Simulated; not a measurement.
Rows from a G0W0 calculation on Al2ZnO4 (Gahnite) (G0W0 on LDA, plane waves, PAW; PAW set soft_1; 4×4×4 mesh, 724 empty bands, screening to 180 eV, plasmon pole, PAW set soft_1 files), in eV. Spin-orbit coupling is left out.

| row | k | band | start | Σx | Σc at the solution | Vxc |
| --- | --- | --- | --- | --- | --- | --- |
| A | Γ | c2 | 14.255 | -10.053 | -4.731 | -16.593 |
| B | Γ | v1 | 7.098 | -30.857 | 4.668 | -24.984 |
| C | Γ | c3 | 14.774 | -8.343 | -4.168 | -13.851 |
| D | Γ | c1 | 11.116 | -11.100 | -3.786 | -16.226 |
| E | Γ | v4 | 6.578 | -31.067 | 4.816 | -24.945 |

Question: Give the quasiparticle energies and the shift of each level.

The quasiparticle equation reads E = start + Σx + Σc(E) − Vxc.

| row | E (eV) | shift (eV) |
| --- | --- | --- |
| A | 16.064 | +1.808 |
| B | 5.893 | −1.206 |
| C | 16.113 | +1.339 |
| D | 12.455 | +1.339 |
| E | 5.272 | −1.306 |

Limits: not at the basis limit; d shell near the gap, gap tends to lie low.

Wall times in the study that this comes from, which may hold more runs than are used here (Al2ZnO4, 14 atoms), all on 1 × NVIDIA H100 80GB HBM3 (shared by up to 6 runs) with 3 threads of AMD EPYC 7R13 (Zen 3), shared host:

| run | level | k-mesh | cutoff | empty bands | screening cutoff | frequencies | runs | wall time |
| --- | --- | --- | --- | --- | --- | --- | --- | --- |
| SCF and bands | LDA | 6×6×6 | 420 eV | – | – | – | 1 | 3.4 s |
| G0W0 | LDA | 2×2×2 to 4×4×4 | 420 eV to 930 eV | 119 to 1074 | 54 eV to 234 eV | contour deformation; plasmon pole | 8 | 7.7 s to 2.4 min each |
| SCF and bands | HSE06 | 4×4×4 | 420 eV | – | – | – | 1 | 35 s |
| SCF and bands | r2SCAN | 6×6×6 | 500 eV | – | – | – | 1 | 8.9 s |
| G0W0 | HSE06 | 4×4×4 | 420 eV | 724 | 180 eV | contour deformation | 1 | 2.1 min |
| SCF and optical response | LDA | 6×6×6 | 420 eV | – | – | – | 1 | 23 s |
| dielectric response | LDA | 4×4×4 | 420 eV | – | – | – | 1 | 27 s |
| SCF and bands | PBE0 | 4×4×4 | 420 eV | – | – | – | 1 | 30 s |
| G0W0 | PBE0 | 4×4×4 | 420 eV | 724 | 180 eV | contour deformation | 1 | 1.7 min |

[Runs of the session that timed out or met a known fault of the program may be left out.]

[Cells called generated may have been cut or substituted from an entry of the Crystallography Open Database or the Materials Project.]

[Hosts, paths, dates, database ids (printed as entryN), source tags and the programs' standing remarks are cut or masked in the printed files.]
